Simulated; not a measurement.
## GaS (layers cut from the bulk crystal): the gap up the ladder of methods

Aim: the gap of GaS (layers cut from the bulk crystal) at several levels of theory on one structure, with the time that each takes.

Method: density functionals, hybrids and G0W0, plane waves, PAW.

**1. Set-up**

The cell holds 8 atoms: 4 S and 4 Ga. Cell: a = 3.546 Å, b = 3.546 Å, c = 47.400 Å, α = 90.0°, β = 90.0°, γ = 120.0°. It derives from GaS. Regions: layer 1, 4 atoms (2 S and 2 Ga); layer 2, 4 atoms (2 S and 2 Ga). Vacuum lies along c.

The structure was relaxed with PBEsol-D3(BJ). At the settings of the band run the largest force is still 0.06 eV/Å. The runs that relaxed it are not among those shown. The Coulomb interaction is cut off across the vacuum.

The logs state that the PAW files were generated under PBE.

**2. PBEsol on the 6×6×1 mesh**

Levels along a band path and on the mesh show where this functional puts the band edges.

This step: DFT, PBEsol, plane waves, PAW; PAW set soft_1.

input.yaml

```yaml
crystal:
  lattice:
    - [3.5464086612, 0.0, 0.0]
    - [-1.7732043306, 3.0712799928, 0.0]
    - [0.0, 0.0, 47.4]
  atoms:
    - { symbol: S, position: [0.7619484638, 0.2380515363, 0.3722619839] }
    - { symbol: Ga, position: [0.0952817971, 0.9047182029, 0.3952999891] }
    - { symbol: Ga, position: [0.0952817971, 0.9047182029, 0.4463243284] }
    - { symbol: S, position: [0.4286151304, 0.5713848696, 0.4692752707] }
    - { symbol: S, position: [0.0952817971, 0.9047182029, 0.5307247293] }
    - { symbol: Ga, position: [0.4286151304, 0.5713848696, 0.5536756716] }
    - { symbol: Ga, position: [0.4286151304, 0.5713848696, 0.6047000109] }
    - { symbol: S, position: [0.7619484638, 0.2380515363, 0.6277380161] }
  periodic: [true, true, false]
kpoints:
  mp_grid: { grid: [6, 6, 1] }
  band_path:
    path:
      - [0, 0, 0]
      - [0.5, 0, 0]
      - [0.3333333333333, 0.3333333333333, 0]
      - [0, 0, 0]
    npoints: 10
hamiltonian:
  xc: pbesol
  pseudopotentials: { kind: paw, paw: { folder: soft_1 }, xc_functional: pbe }
scf:
  occupations: { method: fermi_dirac, width: 0.02 }
  n_extra_bands: 6
output:
  eigenvalues: true
  forces: true
  stress: true
  write_density: true
  write_potential: true
  elf: true
  volumetric_format: npy
```

Command:

```sh
$ dft run input.yaml --threads 4 --pin off --max-ram 17510MiB --backend cpu --events-out ev --progress --plain --runs-dir out
```

Numbers of over 12 decimals in the logs are rounded to 6 here.

Log:

```text
scf.n_extra_bands = 6 over 38 filled bands (N_el = 76.0): the run solves 44 bands
Engine: dft, aarch64-unknown-linux-gnu
Pseudopotentials: kind: paw
Pseudopotential: S, paw, valence charge 6, recommended cutoff 420 eV (normal), soft_1/S.paw
Pseudopotential: Ga, paw, valence charge 13, recommended cutoff 420 eV (normal), soft_1/Ga.paw
Functional definition: PBEsol
  exchange = pbesol_x
  correlation = pbesol_c
Crystal: 8 atoms, lattice volume = 516.281 Å³
Basis set: ecut = 420 eV, 9957 PW (Γ), exchange–correlation on 48×48×640 points (8 copies of the dense FFT grid, shifted against one another)
Bands: 44, of which v1, the nominal top of the filled ones, is band 38 counted from 1 (37 counted from 0)
Symmetry: 12 space group operations
Space group: P-3m1 (ITA 164), of the structure as read, at distance tolerance 8.0e-5 Å
k-points: 7 of 36
Non-local potential: S, projectors of the file, l = 0: 2, l = 1: 2, l = 2: 1
Non-local potential: Ga, projectors of the file, l = 0: 2, l = 1: 2, l = 2: 3, l = 3: 1
PAW form: soft (Blöchl's): semilocal exchange-correlation on the pseudo side does not see the compensation charge
PAW frozen core: S, regenerated for the run's functional, and the local potential with it (the file was generated under x = pbe(κ = 0.804, μ = 0.219515), c = pbe(β = 0.066725))
PAW frozen core: Ga, regenerated for the run's functional, and the local potential with it (the file was generated under x = pbe(κ = 0.804, μ = 0.219515), c = pbe(β = 0.066725))
PAW one-centre angular grid: S, 110 points (default); XC on 64 Gauss nodes
PAW one-centre angular grid: Ga, 590 points (default); XC on 64 Gauss nodes
Initial density: superposition of atomic densities (neutral atoms: chi_scale 0, normalization atom)
Initial wavefunctions: pseudopotential atomic-orbital guess
Functional: x = pbesol(κ = 0.804, μ = 0.123457), c = pbesol(β = 0.046)
SCF iter   1: F=—  HF=-18518.352749 eV  |F-HF|=—  |Δ(HF+E_count)|=         —  Δρ=2.43e-2  dr2=3.18e0  ethr=3.10e-3  ⟨swp⟩=16.0  Hψ=2005  notcnv=0
preconditioner: auto → Resta (q_TF=auto, 1.982 Å⁻¹)  ε∞=2.2  [insulator: Δε(μ)=2.349 eV  Ē_g=13.240 eV  σ=0.020 eV  W_gap=1.00  n_scr=28 (ndim 8)  ℏωp=14.2 eV  f_vac=0.667  D(μ)=0.00/eV (n_scr^D=0)  ε∞_Penn≈2.2  vacuum switching on, ρ_ref=1.3e-2 e/Å³]
SCF iter   2: F=—  HF=-18517.623231 eV  |F-HF|=—  |Δ(HF+E_count)|=   7.30e-1  Δρ=1.30e-2  dr2=6.32e-1  ethr=3.10e-3  ⟨swp⟩=4.3  Hψ=758  notcnv=0  defer=14
SCF iter   3: F=—  HF=-18517.563814 eV  |F-HF|=—  |Δ(HF+E_count)|=   5.94e-2  Δρ=5.40e-3  dr2=1.33e-1  ethr=8.31e-4  ⟨swp⟩=4.4  Hψ=718  notcnv=0  defer=14
SCF iter   4: F=—  HF=-18517.550118 eV  |F-HF|=—  |Δ(HF+E_count)|=   1.37e-2  Δρ=1.32e-3  dr2=6.38e-3  ethr=1.75e-4  ⟨swp⟩=3.1  Hψ=644  notcnv=0  defer=14
SCF iter   5: F=—  HF=-18517.550127 eV  |F-HF|=—  |Δ(HF+E_count)|=   8.90e-6  Δρ=2.78e-4  dr2=5.62e-4  ethr=8.39e-6  ⟨swp⟩=3.0  Hψ=760  notcnv=0  defer=14
SCF iter   6: F=—  HF=-18517.550076 eV  |F-HF|=—  |Δ(HF+E_count)|=   5.12e-5  Δρ=1.36e-4  dr2=4.11e-4  ethr=7.39e-7  ⟨swp⟩=2.9  Hψ=700  notcnv=0  defer=14
SCF iter   7: F=—  HF=-18517.550088 eV  |F-HF|=—  |Δ(HF+E_count)|=   1.17e-5  Δρ=8.27e-5  dr2=4.70e-5  ethr=5.41e-7  ⟨swp⟩=2.6  Hψ=449  notcnv=0  defer=14
SCF iter   8: F=—  HF=-18517.550175 eV  |F-HF|=—  |Δ(HF+E_count)|=   8.69e-5  Δρ=3.25e-5  dr2=5.76e-6  ethr=6.18e-8  ⟨swp⟩=2.3  Hψ=568  notcnv=0  defer=14
SCF iter   9: F=—  HF=-18517.550175 eV  |F-HF|=—  |Δ(HF+E_count)|=   5.25e-7  Δρ=6.53e-6  dr2=3.49e-7  ethr=7.58e-9  ⟨swp⟩=3.0  Hψ=787  notcnv=0  defer=14
SCF iter  10: F=-18517.550175 eV  HF=-18517.550175 eV  |F-HF|=2.44e-8  |Δ(HF+E_count)|=   3.01e-8  Δρ=1.84e-6  dr2=2.78e-8  ethr=1.32e-10  ⟨swp⟩=25.7  Hψ=3581  notcnv=0
SCF 1 converged in 10 iterations: F = -18517.550175 eV  dr2 = 2.78e-8
[...]
NSCF: frozen V_eff on 31 k-points
SCF converged after 10 iterations
Free energy (F): -18517.550175 eV
Harris-Foulkes:  -18517.550175 eV  (|F-HF|=2.44e-8)
Internal energy: -18517.550175 eV  (E = F + TS)
E sigma→0 (E₀):  -18517.550175 eV
Fermi energy:    -4.861752 eV
--- Per-component energies (eV) ---
  E_band       = -1221.994094
  E_kinetic    = 870.821315
  E_local      = -348034.169534  (includes V_loc(G=0)·N_el)
  E_nonlocal   = -229.035289
  E_hartree    = 174195.938535
  E_xc         = -603.535091
  E_vxc        = -554.657769  (∫ρ·V_xc dr)
  E_paw        = -10177.337305  (= ΣΔE_a)
  E_vpaw       = -1666.841724  (= ΣTr[D̂ρ^β])
  E_aug_tail   = -0.000842  (compensation charges beyond the density's cutoff)
  E_ewald      = 165456.068321
  E_core_change = 3.699714  (= ΣΔE_core)
  E_smearing   = -0.000000  (= −TS)
  E_closure    = 0.000000  (closes the sum)
  Σ components = -18517.550175   (vs F -18517.550175, Δ=0.00e0)
--- Forces (eV/Å), atoms counted from 1 ---
  atom   1  S      0.00000000    -0.00000000    -0.05934703
  atom   2  Ga     0.00000000    -0.00000000    -0.04385983
  atom   3  Ga     0.00000000     0.00000000    -0.02455219
  atom   4  S      0.00000000     0.00000000    -0.00424309
  atom   5  S      0.00000000    -0.00000000     0.00424309
  atom   6  Ga     0.00000000    -0.00000000     0.02455219
  atom   7  Ga     0.00000000     0.00000000     0.04385983
  atom   8  S      0.00000000     0.00000000     0.05934703
  max |Σ_I F_I| component: 2.54e-17 eV/Å
--- 2D stress c σ (N/m, compression-positive) ---
        2.588323      -0.000000       0.000000
       -0.000000       2.588323       0.000000
        0.000000       0.000000       0.000000
  P = ½ c Tr σ = 2.5883 N/m
--- Band table (eV; the first three rows and the last of 7) ---
  k-point 0: bands = [... 34 lower, -6.9237, -6.9237, -6.7449, -5.8859, -3.6636, -3.2700, -2.5572, -2.3942, ... 2 higher]
  k-point 1: bands = [... 34 lower, -7.3493, -7.2756, -6.4743, -5.9232, -2.7616, -2.6302, -1.9789, -1.9253, ... 2 higher]
  k-point 2: bands = [... 34 lower, -7.9719, -7.8750, -6.7159, -6.6094, -3.6406, -3.2900, -2.9291, -2.7307, ... 2 higher]
  k-point 6: bands = [... 34 lower, -8.2036, -8.1873, -7.5761, -7.5761, -3.2176, -2.9129, -2.9129, -2.5779, ... 2 higher]
```

The job ended after 9.7 s (4 threads of Arm Neoverse V2, shared host; peak memory 0.99 GiB).

In the SCF lines HF is the Harris–Foulkes energy and dr2 the Hartree energy of the density residual, in eV; the loop may stop once dr2 is under the threshold and the program's other checks hold. Hψ counts applications of the Hamiltonian.

This step gave:

- filled bands: 38
- gap: 2.030 eV
- valence top at: k = (0.100, 0.000, 0.000)
- conduction bottom at: M
- least direct gap: 2.222 eV
- cell height: 47.40 Å
- thickness between outer atoms: 12.11 Å
- ionisation potential (top face): 5.859 eV
- electron affinity (top face): 3.829 eV

Over mesh and path the gap is 2.030 eV, from k = (0.100, 0.000, 0.000) to k = (0.500, 0.000, 0.000). The least direct gap found is 2.222 eV, at k = Γ. On the 6×6×1 mesh alone the same run gives 2.057 eV, so that mesh misses an edge of PBEsol: 2.057 − 2.030 = +0.027 eV.

**3. PBEsol+SOC on the 6×6×1 mesh**

This run has two-component orbitals with spin-orbit coupling.

This step: DFT, PBEsol with spin-orbit coupling, plane waves, PAW; PAW set soft_1.

input.yaml, the sections that differ from step 2:

```yaml
kpoints:
  mp_grid: { grid: [6, 6, 1] }
  band_path:
    path:
      - [0.0, 0.0, 0.0]
      - [0.5, 0.0, 0.0]
      - [0.3333333333, 0.3333333333, 0.0]
      - [0.1, 0.0, 0.0]
    npoints: 1
hamiltonian:
  xc: pbesol
  pseudopotentials: { kind: paw_fr, paw: { folder: soft_1 }, xc_functional: pbe }
scf:
  occupations: { method: fixed }
  n_extra_bands: 12
magnetization:
  noncollinear: true
  spin_orbit: true
# crystal, output: as in step 2
```

Log:

```text
[...]
non-collinear run that drives no moment, with spin-orbit: no starting moment large enough to seed its density (crystal.atoms[].spin), no starting occupations that ask for one, no magnetisation constraint and no magnetic field, so the semilocal B_xc is pinned to zero
Crystal: 8 atoms, lattice volume = 516.281 Å³
Basis set: ecut = 420 eV, 9957 PW (Γ), exchange–correlation on 48×48×640 points (8 copies of the dense FFT grid, shifted against one another)
Bands: 88, of which v1, the nominal top of the filled ones, is band 76 counted from 1 (75 counted from 0)
Symmetry: 12 space group operations + 12 with time reversal
[...]
k-points: 7 of 36
Projection manifold: j_resolved (fully-relativistic pseudo-atomic orbitals)
[...]
atom   4  S      0.00000000     0.00000000    -0.00562125
  atom   5  S     -0.00000000    -0.00000000     0.00562125
  atom   6  Ga     0.00000000    -0.00000000     0.02525857
  atom   7  Ga     0.00000000     0.00000000     0.04317720
  atom   8  S      0.00000000     0.00000000     0.05795218
  max |Σ_I F_I| component: 1.39e-17 eV/Å
--- 2D stress c σ (N/m, compression-positive) ---
        2.569824      -0.000000       0.000000
        0.000000       2.569824       0.000000
        0.000000       0.000000       0.000000
  P = ½ c Tr σ = 2.5698 N/m
--- Band table (eV; the first three rows and the last of 7) ---
  k-point 0: bands = [... 72 lower, -6.7374, -6.7374, -5.8835, -5.8835, -3.6629, -3.6629, -3.2696, -3.2696, ... 8 higher]
  k-point 1: bands = [... 72 lower, -6.4730, -6.4730, -5.9223, -5.9223, -2.7618, -2.7618, -2.6303, -2.6303, ... 8 higher]
  k-point 2: bands = [... 72 lower, -6.7152, -6.7152, -6.6086, -6.6086, -3.6405, -3.6405, -3.2899, -3.2899, ... 8 higher]
  k-point 6: bands = [... 72 lower, -7.5778, -7.5778, -7.5746, -7.5746, -3.2176, -3.2176, -2.9251, -2.9251, ... 8 higher]
[key lines of the parts left out:]
SCF converged after 10 iterations
Magnetization: |M| = 0.0000 μB,  M = (+0.0000, +0.0000, +0.0000) μB
Free energy (F): -18517.874914 eV
Fermi energy:    -5.883478 eV
```

Elapsed: 48 s, on 4 threads; peak memory 2.8 GiB.

Numbers from this step:

```
gap                             : 2.029 eV
valence top at                  : k = (0.100, 0.000, 0.000)
conduction bottom at            : M
least direct gap                : 2.221 eV
cell height                     : 47.40 Å
thickness between outer atoms   : 12.11 Å
ionisation potential (top face) : 5.858 eV
electron affinity (top face)    : 3.828 eV
```

Over mesh and listed points the gap is 2.029 eV, from k = (0.100, 0.000, 0.000) to k = (0.500, 0.000, 0.000). The least direct gap found is 2.221 eV, at k = Γ. On the 6×6×1 mesh alone the same run gives 2.055 eV, so that mesh misses an edge of PBEsol+SOC: 2.055 − 2.029 = +0.026 eV. PBEsol+SOC against PBEsol: 2.029 − 2.030 = −0.001 eV, with the same mesh, set of files (read in its fully relativistic form for the spin-orbit run) and cutoff, and both edges at the same k points. The spin-orbit run sees mesh and listed points alone, so its gap is an upper bound: the coupling can move an edge off these points, and the change over the zone, its sign included where it is small, is not known.

**4. HSE06 on the 6×6×1 mesh**

HSE06 mixes in a quarter of exact exchange at short range.

This step: DFT, HSE06, plane waves, PAW; PAW set soft_1.

input.yaml, as its differences from that of step 3:

```diff
@@ -25,17 +25,8 @@
 hamiltonian:
-  xc: pbesol
-  pseudopotentials: { kind: paw_fr, paw: { folder: soft_1 }, xc_functional: pbe }
+  xc: hse06
+  pseudopotentials: { kind: paw, paw: { folder: soft_1 } }
 scf:
   occupations: { method: fixed }
-  n_extra_bands: 12
-magnetization:
-  noncollinear: true
-  spin_orbit: true
+  n_extra_bands: 6
 output:
   eigenvalues: true
-  forces: true
-  stress: true
-  write_density: true
-  write_potential: true
-  elf: true
-  volumetric_format: npy
```

Log:

```text
[...]
davidson cushion auto → on  (no smearing: the cushion is to keep the highest requested band from converging to the state above it; pin scf.eigensolver.cushion to override)
Crystal: 8 atoms, lattice volume = 516.281 Å³
Basis set: ecut = 420 eV, 9957 PW (Γ)
Bands: 44, of which v1, the nominal top of the filled ones, is band 38 counted from 1 (37 counted from 0)
Symmetry: 12 space group operations
[...]
k-points: 7 of 36
[...]
k-point 0: bands = [... 34 lower, -7.6104, -7.6104, -7.3387, -6.4437, -3.1242, -2.7500, -1.9882, -1.8153, ... 2 higher]
  k-point 1: bands = [... 34 lower, -8.0613, -7.9855, -7.0813, -6.5092, -2.2409, -2.1006, -1.4403, -1.4066, ... 2 higher]
  k-point 2: bands = [... 34 lower, -8.7336, -8.6326, -7.3259, -7.2311, -3.3071, -2.9204, -2.4572, -2.2004, ... 2 higher]
  k-point 6: bands = [... 34 lower, -9.0373, -9.0228, -8.2354, -8.2354, -2.9199, -2.6064, -2.6064, -2.2778, ... 2 higher]
  the weakly bound empty levels are not read free of the cell's end (exact_exchange)
[key lines of the parts left out:]
Free energy (F): -18749.755459 eV
Fermi energy:    -6.443652 eV
```

It took 3.6 min on 4 threads; peak memory 9 GiB.

This step gave:

```
gap                             : 2.849 eV
valence top at                  : k = (0.100, 0.000, 0.000)
conduction bottom at            : M
least direct gap                : 3.319 eV
ionisation potential (top face) : 6.434 eV
electron affinity (top face)    : 3.585 eV
exact-exchange fraction         : 0.25
```

Over mesh and listed points the gap is 2.849 eV, from k = (0.100, 0.000, 0.000) to k = (0.500, 0.000, 0.000). The least direct gap found is 3.319 eV, at k = Γ. On the 6×6×1 mesh alone the same run gives 2.859 eV, so that mesh misses an edge of HSE06: 2.859 − 2.849 = +0.010 eV. HSE06 against PBEsol: 2.849 − 2.030 = +0.819 eV, with the same mesh, files and cutoff, and both edges at the same k points.

[end of part 1 of 2]

[Paths, hosts, dates, memory and timing lines, banners, echoed tables and standing remarks are left out of the program output.]

[Logs are printed without paths, hosts, clocks, repeated set-up lines and the standing remarks that a program may print on its own settings, such as how far it seeks lower states.]

[Runs of the session that timed out or met a known fault of the program may be left out.]

[Cells called generated may have been cut or substituted from an entry of the Crystallography Open Database or the Materials Project.]

[Hosts, paths, dates, database ids (printed as entryN), source tags and the programs' standing remarks are cut or masked in the printed files.]
